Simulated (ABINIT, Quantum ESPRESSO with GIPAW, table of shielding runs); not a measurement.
# Shieldings in TlI in space group Pm-3m from a nuclear dipole's orbital moment, part 2 of 2

How well do two plane-wave methods agree on the shieldings of TlI in space group Pm-3m?

ABINIT 10.8.3 and Quantum ESPRESSO with GIPAW.

So far, shielding along dipole (ppm): step 4 (converse method: dipole on Tl1; PBE, zora 0, 18 Ha, 6×6×6 …) 8688.

The database entry behind the starting cell differs from later determinations by our own check (0.1 to 0.3 % short, probably kX units), so it need not match the best structure at ambient conditions.

### 5. Converse method: dipole on Tl1; PBE, zora 0, 18 Ha, 4×4×4 (shifted)

Level of this step: DFT, PBE, plane-wave PAW (JTH 2.0), scalar-relativistic datasets, non-relativistic dipole terms (zora 0), shielding from the orbital moment that a nuclear dipole induces (ABINIT).

Against the first converse run the mesh is changed, to see how fast the orbital moment converges.

Contents of run.abi:

```
ndtset 2
acell 3*1.0 Angstrom
rprim
  4.19800000 0.00000000 0.00000000
  0.00000000 4.19800000 0.00000000
  0.00000000 0.00000000 4.19800000
natom 2
ntypat 2
znucl 81 53
typat 1 2
xred
  0.00000000 0.00000000 0.00000000
  0.50000000 0.50000000 0.50000000
pseudos "Tl_PBE_JTH.xml, I_PBE_JTH.xml"
ecut 18
pawecutdg 36
pawovlp -1
kptopt 3
ngkpt 4 4 4
nshiftk 1
shiftk 0.5 0.5 0.5
nband 10
occopt 1
nsym 1
symmorphi 0
istwfk *1
chkprim 0
chksymbreak 0
chksymtnons 0
optforces 0
optstress 0
pawcpxocc 2
usexcnhat 0
paral_atom 0
paral_kgb 0
prtden 0
prteig 0
prtebands 0
prtgsr 0
natnd 1
iatnd 1
atndlist 1 0 0
tolvrs1 1d-11
nstep1 50
rfddk2 1
rfdir2 1 1 1
iscf2 -3
getwfk2 -1
orbmag2 2
tolwfr2 1d-18
nstep2 30
prtwf2 0
```

Command:

```console
> abinit run.abi > log
```

Numbers of over 12 decimals in the logs are rounded to 6 here.

The program printed:

```text
[... set-up and SCF cycles left out ...]

 Orbital magnetic moment computed with DFPT derivative wavefunctions

 Orbital magnetic moment, Cartesian directions :
 -8.53848721E-03 -1.92253139E-09  2.70333578E-09

 Chern vector, Cartesian directions :
  1.59124143E-05 -1.44155213E-11 -2.07121065E-12

 Orbital magnetic moment, term-by-term breakdown :
     rho(1) CC :  -4.60289521E-03  2.38647409E-09  5.98624792E-10
    rho(1) VV1 :  -8.85701139E-05  7.12634786E-10 -4.14636487E-09
    rho(1) VV2 :   3.43655213E-06  4.81304158E-11  1.26052058E-10
     rho(0) NL :   2.37514161E-03 -1.54570504E-09  6.88659158E-10
   <L_R> terms :   4.79226594E-03 -3.52407902E-09  5.43637208E-09
 <A0.An> terms :  -1.43678490E-04  1.33752880E-14 -7.44654526E-15
    Lamb terms :  -1.08741875E-02  0.00000000E+00  0.00000000E+00
 Chern vector, term-by-term breakdown :
  Ch CC :   1.66308949E-05 -1.40059372E-11 -2.66028818E-11
 Ch vv1 :  -7.18480561E-07 -4.09584070E-13  2.45316712E-11
 Ch vv2 :  -7.54388719E-22  2.07673548E-20 -1.92914951E-20
[...]
---- first-order wavefunction calculations are completed ----

 respfn : d/dk was computed, but no 2DTE, so no DDB output.

== END DATASET(S) ==
```

Along the dipole the shielding is 8538.5 ppm. The Chern vector, which should vanish, has length 1.6e-05. In mesh series on salts like this, lengths over 2.5e-7 went with errors from several ppm on light ions to many hundreds on heavy ones, so the run counts as not converged.

### 6. Converse method: dipole on Tl1; PBE, zora 3, 18 Ha, 4×4×4 (shifted)

Against a zora 0 run on the same mesh, two-component wave functions with spin-orbit coupling and the ZORA dipole terms are switched on, to see what they add.

Changes to run.abi since step 5:

```diff
@@ -21,4 +21,6 @@
 shiftk 0.5 0.5 0.5
-nband 10
+nband 20
 occopt 1
+zora 3
+nspinor 2
 nsym 1
```

Command:

```console
> abinit run.abi > log
```

The program printed:

```text
[... set-up and SCF cycles left out ...]

 Orbital magnetic moment computed with DFPT derivative wavefunctions

 Orbital magnetic moment, Cartesian directions :
 -9.08543060E-03 -1.40580515E-08  3.30371485E-09

 Chern vector, Cartesian directions :
 -1.04139230E-05  5.93642985E-11 -3.15148675E-11

 Orbital magnetic moment, term-by-term breakdown :
     rho(1) CC :  -1.57434993E-03  1.03960699E-09  1.93320050E-09
    rho(1) VV1 :  -1.75782714E-04 -1.84296230E-08  2.61802281E-09
    rho(1) VV2 :   9.75027227E-06  5.50552105E-11  2.63926868E-12
     rho(0) NL :  -8.99297448E-04 -5.51318270E-11 -2.87405664E-09
   <L_R> terms :   4.57202341E-03  3.33203858E-09  1.62388570E-09
 <A0.An> terms :  -1.43586681E-04  2.56483981E-15  2.32035910E-14
    Lamb terms :  -1.08741875E-02  0.00000000E+00  0.00000000E+00
 Chern vector, term-by-term breakdown :
  Ch CC :  -1.00985594E-05 -3.34510074E-11 -1.50682176E-11
 Ch vv1 :  -3.15363538E-07  9.28153059E-11 -1.64466500E-11
 Ch vv2 :  -2.28963594E-21 -3.73446008E-22  1.79477241E-22
[...]
---- first-order wavefunction calculations are completed ----

 respfn : d/dk was computed, but no 2DTE, so no DDB output.

== END DATASET(S) ==
```

Along the dipole the shielding is 9085.4 ppm. The Chern vector, which should vanish, has length 1.0e-05. In mesh series on salts like this, lengths over 2.5e-7 went with errors from several ppm on light ions to many hundreds on heavy ones, so the run counts as not converged.

### 7. All levels side by side

The runs with the dipole on the other atom differ from those above in iatnd alone.

| level | dipole on | shielding along it (ppm) | Chern vector |
| --- | --- | --- | --- |
| PBE, zora 0, 18 Ha, 6×6×6 (shifted) | Tl1 | 8687.8 | 1.6e-06 |
| PBE, zora 0, 18 Ha, 6×6×6 (shifted) | I2 | 3421.7 | 1.6e-05 |
| PBE, zora 0, 18 Ha, 4×4×4 (shifted) | Tl1 | 8538.5 | 1.6e-05 |
| PBE, zora 0, 18 Ha, 4×4×4 (shifted) | I2 | 4635.2 | 5.8e-05 |
| PBE, zora 3, 18 Ha, 4×4×4 (shifted) | Tl1 | 9085.4 | 1.0e-05 |
| PBE, zora 3, 18 Ha, 4×4×4 (shifted) | I2 | 4306.6 | 4.1e-05 |

Isotropic shieldings in ppm, all without the macroscopic shape term. Core time is summed over the runs of a row, on shared hosts.

```csv
method,functional,relativity,cutoff,mesh,core time,σ Tl1,σ I2
GIPAW (in doubt),PBE,scalar,55 Ry,5×5×5,3.1 min,8591.9,2825.7
converse (too coarse for a site),PBE,zora 0,18 Ha,"6×6×6, shifted",-,8687.8,3421.7
converse (too coarse for a site),PBE,zora 0,18 Ha,"4×4×4, shifted",-,8538.5,4635.2
converse (too coarse for a site),PBE,zora 3,18 Ha,"4×4×4, shifted",-,9085.4,4306.6
```

### 8. Outcome

```
σ_iso of 205Tl (Tl1), GIPAW, in doubt                 : 8591.9 ppm
σ_iso of 205Tl (Tl1), converse, zora 0, not converged : 8687.8 ppm
σ_iso of 127I (I2), GIPAW, in doubt                   : 2825.7 ppm
σ_iso of 127I (I2), converse, zora 0, not converged   : 3421.7 ppm
```

On the finest mesh the Chern vector is over 2.5e-7 for the dipole on I2 and Tl1, so the converse value there is not converged with mesh or cutoff. The converse values lie +95.9 ppm (Tl1) and +596.0 ppm (I2) from GIPAW's, which are in doubt themselves. GIPAW's own mesh and cutoff were not varied. From mesh 4×4×4, shifted to 6×6×6, shifted the converse values move by +149.3 ppm (Tl1) and -1213.6 ppm (I2). Going from zora 0 to zora 3 on the same mesh moves Tl1 by +546.9 ppm and I2 by -328.6 ppm. These runs aren't converged for every site and their mesh errors needn't cancel: the change is no larger than three times the last mesh step on I2, so there it can't be told from mesh error. That step holds the scalar ZORA dipole terms as well as spin-orbit coupling, for the valence alone: the frozen cores keep their Lamb term, so their own relativistic and spin response, hundreds to thousands of ppm on an atom as heavy as Tl, is missing. The spin response has no exchange-correlation kernel (nspden 1). The GIPAW run fails our soundness test (its mesh may be too coarse for these ions, by the f-sum rule or their weight), so its values are no yardstick here and agreement or difference proves little. pw.x replaced augmentation functions and says that this moves results, a possible part of the difference between the programs. This build of gipaw.x prints that it isn't audited and that its numbers are no references by themselves. Not shown: 1 further run without a result: ABINIT (a dipole far too strong) reached its time limit. Atoms are fixed at the given structure, with no thermal motion. The shape term of a sphere, left out, would add about 5 ppm to every shielding, by GIPAW's valence susceptibility. The CsCl type isn't the form of TlI at room temperature and pressure, which is orthorhombic.

[Banner, clock, file and dataset-listing lines were taken out of the logs.]

[Logs are printed without paths, hosts, clocks, repeated set-up lines and the standing remarks that a program may print on its own settings, such as how far it seeks lower states.]

[Hosts, paths, dates, database ids (printed as entryN), source tags and the programs' standing remarks are cut or masked in the printed files.]

[This study's Quantum ESPRESSO runs used a patched development version (8.0dev).]
